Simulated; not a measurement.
# BP (F-43m): Na_B, q = +1, part 2 of 2

Wanted: the geometry of Na_B at charge +1 in BP (F-43m), and the states that it brings. We take a cell of 54 host atoms with 1 B taken out and 1 Na put in.

Plane-wave PAW DFT, r2SCAN; relaxation and single points of a defect supercell at fixed charge in a uniform background.

So far: Set-up; Relaxing the atoms, r2SCAN.

### 3. Single point on the relaxed structure

Level of this step: plane-wave PAW DFT, r2SCAN; single point of a charged defect supercell on the structure relaxed with r2SCAN; PAW set soft_1.

This run also reports how far each state near the gap is spread, and the spin density at the nuclei.

The input, qp1_M3.point/input.yaml:

```yaml
crystal:
  checkpoint: "../qp1_M3.relax.run"
  host: checkpoint
total_charge: 1
basis:
  ecutwfc: 500
  xc_grid: 2
hamiltonian:
  xc: r2scan
  pseudopotentials: { kind: paw, paw: { folder: soft_1 } }
kpoints:
  mp_grid: { grid: [2, 2, 2], shift: [0.5, 0.5, 0.5] }
magnetization:
  spin_polarized: true
  initial_magnetization: 3
  spin_locking: { lock_magnetization: hard }
scf:
  occupations: { method: fixed }
  max_iter: 60
output:
  forces: true
  eigenvalues: true
  charged_corrections:
    epsilon: 9.31
    static_epsilon: 9.42
    defect_position: [0.666667, 0.333333, 0.666667]
  eigenstates: { localisation: true }
  populations: true
  efg: {}
checkpoint:
  read: "../qp1_M3.relax.run"
  write: "../qp1_M3.point.run"
  compress: false
  write_wavefunctions: false
  write_every: 100000
```

The run is started by

```sh
$ dft run input.yaml --threads 4 --pin off --max-ram 7536MiB --backend cpu --events-out ev --progress --plain --runs-dir out
```

Numbers of over 12 decimals in the logs are rounded to 6 here.

Log:

```text
[...]
crystal.checkpoint: the structure is that of <dir>, a `relax` run, at its step 14: its result, under r2scan at a charge of 1 e; 54 atoms read, 0 with a starting moment; crystal.structure_sha256 for this input is
[...]
Crystal: 54 atoms, lattice volume = 630.129 Å³
Basis set: ecut = 500 eV, 16049 PW (Γ), exchange–correlation on 144×144×144 points (8 copies of the dense FFT grid, shifted against one another)
Bands: 166, of which v1, the nominal top of the filled ones, is band 111 counted from 1 (110 counted from 0)
Symmetry: 1 space group operations
[...]
k-points: 4 of 8 (time reversal used)
[...]
Stability of the state it starts from, as read at its close in the collinear treatment: not read, because the mixer in use, unlike msr1, does not test its closes by its own steps (another_mixer); its run was given moments
Starting moments: Σ|m| = 3 μB on 54 of 54 sites; this step starts from the density that it was given
[...]
SCF iter   1: F=—  HF=-26085.354489 eV  |F-HF|=—  |Δ(HF+E_count)|=         —  Δρ=9.49e-7 (↑9.22e-7 ↓9.49e-7)  dr2=2.36e-8  dr2_τ=2.20e-10  dr2_m=6.33e-11  M=3.000 μB ∫|m|=3.134 μB  β_m=1.20  ethr=3.38e-11  ⟨swp⟩=3.4  Hψ=3123  notcnv=0
[...]
SCF iter   2: F=-26085.354489 eV  HF=-26085.354489 eV  |F-HF|=3.79e-9  |Δ(HF+E_count)|=   3.97e-9  Δρ=7.14e-7 (↑7.08e-7 ↓7.14e-7)  dr2=1.34e-8  dr2_τ=1.20e-10  dr2_m=4.17e-12  M=3.000 μB ∫|m|=3.134 μB  ethr=1.07e-11  ⟨swp⟩=2.5  Hψ=2250  notcnv=0
SCF 1 converged in 2 iterations: F = -26085.354489 eV  dr2 = 1.34e-8
[...]
this state was not tested for a lower state beside it, because the mixer in use, unlike msr1, does not test its closes by its own steps (another_mixer; see scf.mixing.algorithm and scf.lower_state_search)
SCF converged after 2 iterations
Magnetization: 3.0000 μB (112.0000 up, 109.0000 down)
Absolute magnetization: 3.1390 μB (∫|ρ↑−ρ↓|, with the PAW one-centre terms)
[...]
Per-site moments (μB) at R_I (Å): [(-0.000329236, 0.807250), (0.035963, 0.801749), (0.00027581, 0.807979), [... 51 left out ...]
Free energy (F): -26085.354489 eV
[...]
Internal energy: -26085.354489 eV  (E = F + TS)
E sigma→0 (E₀):  -26085.354489 eV
Fermi energy:    9.516890 (↑ 9.637521, ↓ 8.732719) eV
[...]
--- Forces (eV/Å), atoms counted from 1 ---
  atom   1  B     -0.00249189    -0.00064300    -0.00091499
  atom   2  P      0.00002022     0.00528344    -0.00094669
  [... 19 atoms left out ...]
  atom  22  P      0.00711238     0.00283100    -0.00037470
  [... 1 atom left out ...]
  atom  24  P     -0.00621154     0.00007758     0.00221012
  [... 3 atoms left out ...]
  atom  28  P     -0.00275107     0.00423445    -0.00086237
  atom  29  B      0.00118245     0.00282403     0.00383078
  [... 10 atoms left out ...]
  atom  40  P      0.00461308     0.00049685    -0.00373402
  atom  41  B      0.00220421    -0.00308403     0.00321415
  [... 1 atom left out ...]
  atom  43  B      0.00002013     0.00026386    -0.00571923
  [... 1 atom left out ...]
  atom  45  B      0.00325474     0.00305422    -0.00254762
  [... 1 atom left out ...]
  atom  47  Na    -0.00414190     0.00120489     0.00968161
  [... 5 atoms left out ...]
  atom  53  B     -0.00239996    -0.00405440    -0.00125182
  [... 1 atom left out ...]
  max |Σ_I F_I| component: 5.74e-3 eV/Å
--- PAW observables at the nuclei: V_zz in 10²¹ V/m², potentials from the cell's mean, atoms counted from 1 ---
  [... 42 lines on atoms farther from the defect left out ...]
  atom  22  P  V_zz =    -1.560037   η = 0.2130   by run symmetry: allowed
            electrostatic potential = -1495.904271 V   contact ρ = 16085.436815 e/Å³   contact ρ_s (e/Å³): all electrons +1.235673, valence +1.122399
  [... 2 lines on atoms farther from the defect left out ...]
  atom  24  P  V_zz =    +0.865325   η = 0.4292   by run symmetry: allowed
[...]
atom  28  P  V_zz =    +0.970490   η = 0.1617   by run symmetry: allowed
[...]
atom  29  B  V_zz =    +0.120301   η = 0.3791   by run symmetry: allowed
[...]
atom  40  P  V_zz =    -0.693179   η = 0.9337   by run symmetry: allowed
[...]
atom  41  B  V_zz =    +0.141033   η = 0.2943   by run symmetry: allowed
[...]
atom  43  B  V_zz =    +0.184600   η = 0.6645   by run symmetry: allowed
[...]
atom  45  B  V_zz =    +0.131507   η = 0.3436   by run symmetry: allowed
[...]
atom  47  Na V_zz =    -0.466750   η = 0.9562   by run symmetry: allowed
[...]
atom  53  B  V_zz =    +0.169911   η = 0.5927   by run symmetry: allowed
[...]
--- Charged-cell corrections in eV (Makov–Payne, q = +1.000 e, ε = 9.310 of the electrons, 9.420 with the ions) ---
[...]
E_corr1          = +0.260537  (monopole, q²α_M/2εL)
  F Makov-Payne    = n/a  (the rows are of the electrons' constant alone; dft place-levels tells what screens the charge)
[...]
--- Band table (eV; the first three rows and the last of 8) ---
[...]
[... further k-points left out ...]
--- Löwdin populations: 54 sites ---
  site symbol       q [e]    m [muB]
     0      B      3.6311     0.0002
     1      P      4.2365     0.0417
  [... 19 atoms left out ...]
    21      P      4.6014     0.4047
  [... 1 atom left out ...]
    23      P      4.5416     0.5294
  [... 3 atoms left out ...]
    27      P      4.5493     0.5151
    28      B      3.6386     0.0494
  [... 10 atoms left out ...]
    39      P      4.5090     0.5282
    40      B      3.6327     0.0358
  [... 1 atom left out ...]
    42      B      3.6432     0.0155
  [... 1 atom left out ...]
    44      B      3.6341     0.0381
  [... 1 atom left out ...]
    46     Na      8.2917     0.0248
  [... 5 atoms left out ...]
    52      B      3.6408     0.0184
  [... 1 atom left out ...]
  spilling = 0.008304 (of n_electrons = 221.000000)
```

Wall time 22 s (4 threads of Intel Xeon 6975P-C (Granite Rapids), shared host); peak memory 3.1 GiB; 86 s of CPU time.

States next to the filling edge at the first k-point, on the run's own zero (eigenstates.tsv). The participation number counts the atoms that a state is spread over, of 54; bands count from 0.

```
spin  band  energy (eV)  occupation  participation  largest share on  share
down   103        7.854        1.00           38.2                B5   0.05
down   104        7.966        1.00           46.2               P50   0.03
down   105        7.996        1.00           46.6               B11   0.03
down   106        8.019        1.00           42.5               P48   0.04
down   107        8.712        1.00           42.7               P48   0.03
down   108        8.733        1.00           43.3               P48   0.03
down   109        9.786        0.00           10.0               P22   0.28
down   110       10.299        0.00           17.5               P40   0.18
down   111       10.385        0.00           14.1               P24   0.18
down   112       11.248        0.00           48.1               P40   0.04
down   113       11.251        0.00           48.7               P24   0.04
  up   106        7.926        1.00           40.6               P22   0.05
  up   107        8.568        1.00           39.3               P28   0.05
  up   108        8.592        1.00           39.4               P40   0.07
  up   109        9.055        1.00           11.4               P22   0.26
  up   110        9.535        1.00           21.1               P40   0.15
  up   111        9.637        1.00           17.0               P24   0.15
  up   112       11.178        0.00           50.3               P44   0.03
  up   113       11.181        0.00           49.2               P24   0.03
  up   114       11.205        0.00           50.7               P50   0.03
  up   115       11.491        0.00           44.1               P48   0.03
  up   116       11.531        0.00           43.2               P30   0.04
```

Under r2SCAN at the first k-point of a 2×2×2 shifted mesh, the highest filled state is spin up, spread over 17 of 54 atoms, and the lowest empty one, 0.15 eV above it, is spin down, spread over 10 of 54 atoms.

Valence electrons by atom (Löwdin), nearest atoms first, with the excess over far atoms of the same element, which can also hold differences between inequivalent host sites (the log counts sites from 0):

```
atom  distance from the centre (Å)  electrons  excess
Na47                          0.41      8.292       -
 P22                          2.14      4.601   0.339
 P28                          2.33      4.549   0.287
 P24                          2.38      4.542   0.280
 P40                          2.61      4.509   0.247
 B41                          3.21      3.633   0.005
 B29                          3.21      3.639   0.011
 B45                          3.22      3.634   0.006
```

The largest moments in the atoms' spheres: P40 0.16, P24 0.16, P28 0.16, P22 0.13, Na47 0.06, P32 0.04 μB.

Contact couplings A = (2/3) μ0 ge μB gN μN ρs / (2S h), for each element's most abundant magnetic isotope:

```
atom  isotope  distance from the centre (Å)  contact spin density (e/Å³)  A (MHz)
 P40      31P                          2.61                         2.11    188.6
 P24      31P                          2.38                         1.29    115.6
 P22      31P                          2.14                         1.24    110.5
 P28      31P                          2.33                         1.23    109.9
  P2      31P                          4.93                        0.665     59.5
 P16      31P                          4.94                        0.636     56.9
Na47     23Na                          0.41                        0.973     56.9
 P32      31P                          4.94                        0.598     53.5
  P4      31P                          4.92                        0.472     42.2
 P20      31P                          4.93                        0.463     41.5
```

From the caveats of place-levels on the r2SCAN run of this state at a 2×2×2 shifted mesh, each cut to its opening words:

- charge +1 (3 μB): it parts from the run at its places by a charge that spreads by about 1.4 Å along one vector (1.4 Å or more is wide), by its potential at epsilon 9.31, taken [...]
- charge +1 (3 μB): its alignment with the host at atomic sites is doubtful: the mean over the far sites moves by -0.1215 eV from their farther parts to their nearer, more than [...]
- charge +1 (3 μB): its moments are held at its close (magnetization.spin_locking), by a field of 0.097 eV a Bohr magneton, and its energy and levels are of the state that this [...]
- charge +1 (3 μB): flagged: stability check not made

### 4. Outcome

```yaml
charge: +1
total_moment: 3.00 μB, locked in the input
energy_over_the_lowest_state_of_this_charge_uncorrected: 0.40 eV
energy_gained_in_the_first_finished_relaxation_of_this_state_as_set_up: 8.53 eV, from the randomly displaced start
largest_displacement_from_the_ideal_sites: 0.65 Å
neighbours_of_na47: P 2.31, P 2.37, P 2.39, P 2.50, B 2.84, B 3.00, B 3.05 Å
correction_by_place_levels_image_charge_and_alignment_r2scan: 0.20 eV
move_of_na47_off_its_site: 0.41 Å
highest_filled_state_at_the_first_k_point: spin up, spread over 17 of 54 atoms
lowest_empty_state_at_the_first_k_point: 0.15 eV above it, spin down, spread over 10 of 54 atoms
largest_contact_hyperfine_coupling: 189 MHz (31P, P40)
```

At charge +1 the cell relaxes by 8.53 eV from its start (a figure that depends in part on that start) in its first finished relaxation; after the last one (r2SCAN) atoms stand up to 0.65 Å from the ideal sites; at the first k-point the highest filled state is spread over 17 of 54 atoms and the lowest empty one lies 0.15 eV above it. place-levels (r2SCAN) holds charge +1 at 1 μB (lowest) and 3 μB (0.43 eV over the lowest), and puts (+1/0) at 0.37 eV above the valence top, with a gap of 1.41 eV. Another run of this charge, with another spin or start, lies 0.40 eV lower under r2SCAN at a 2×2×2 shifted mesh, so this is not the ground state. The energy fell by 8.526 eV from the randomly displaced start; against the sites as typed, P40 ends farthest off, by 0.65 Å, once the mean shift is taken out. What this leaves open: r2SCAN makes the gap too small and tends to spread out bound carriers.

[Logs are printed without paths, hosts, clocks, repeated set-up lines and the standing remarks that a program may print on its own settings, such as how far it seeks lower states.]

[Hosts, paths, dates, database ids (printed as entryN), source tags and the programs' standing remarks are cut or masked in the printed files.]

[A defect's name tells the site on which it was built; relaxed atoms can leave that site.]

[For some hosts the program warned that the k-mesh of the response run may be too coarse for force constants and the static dielectric constant; such warnings are not shown here.]
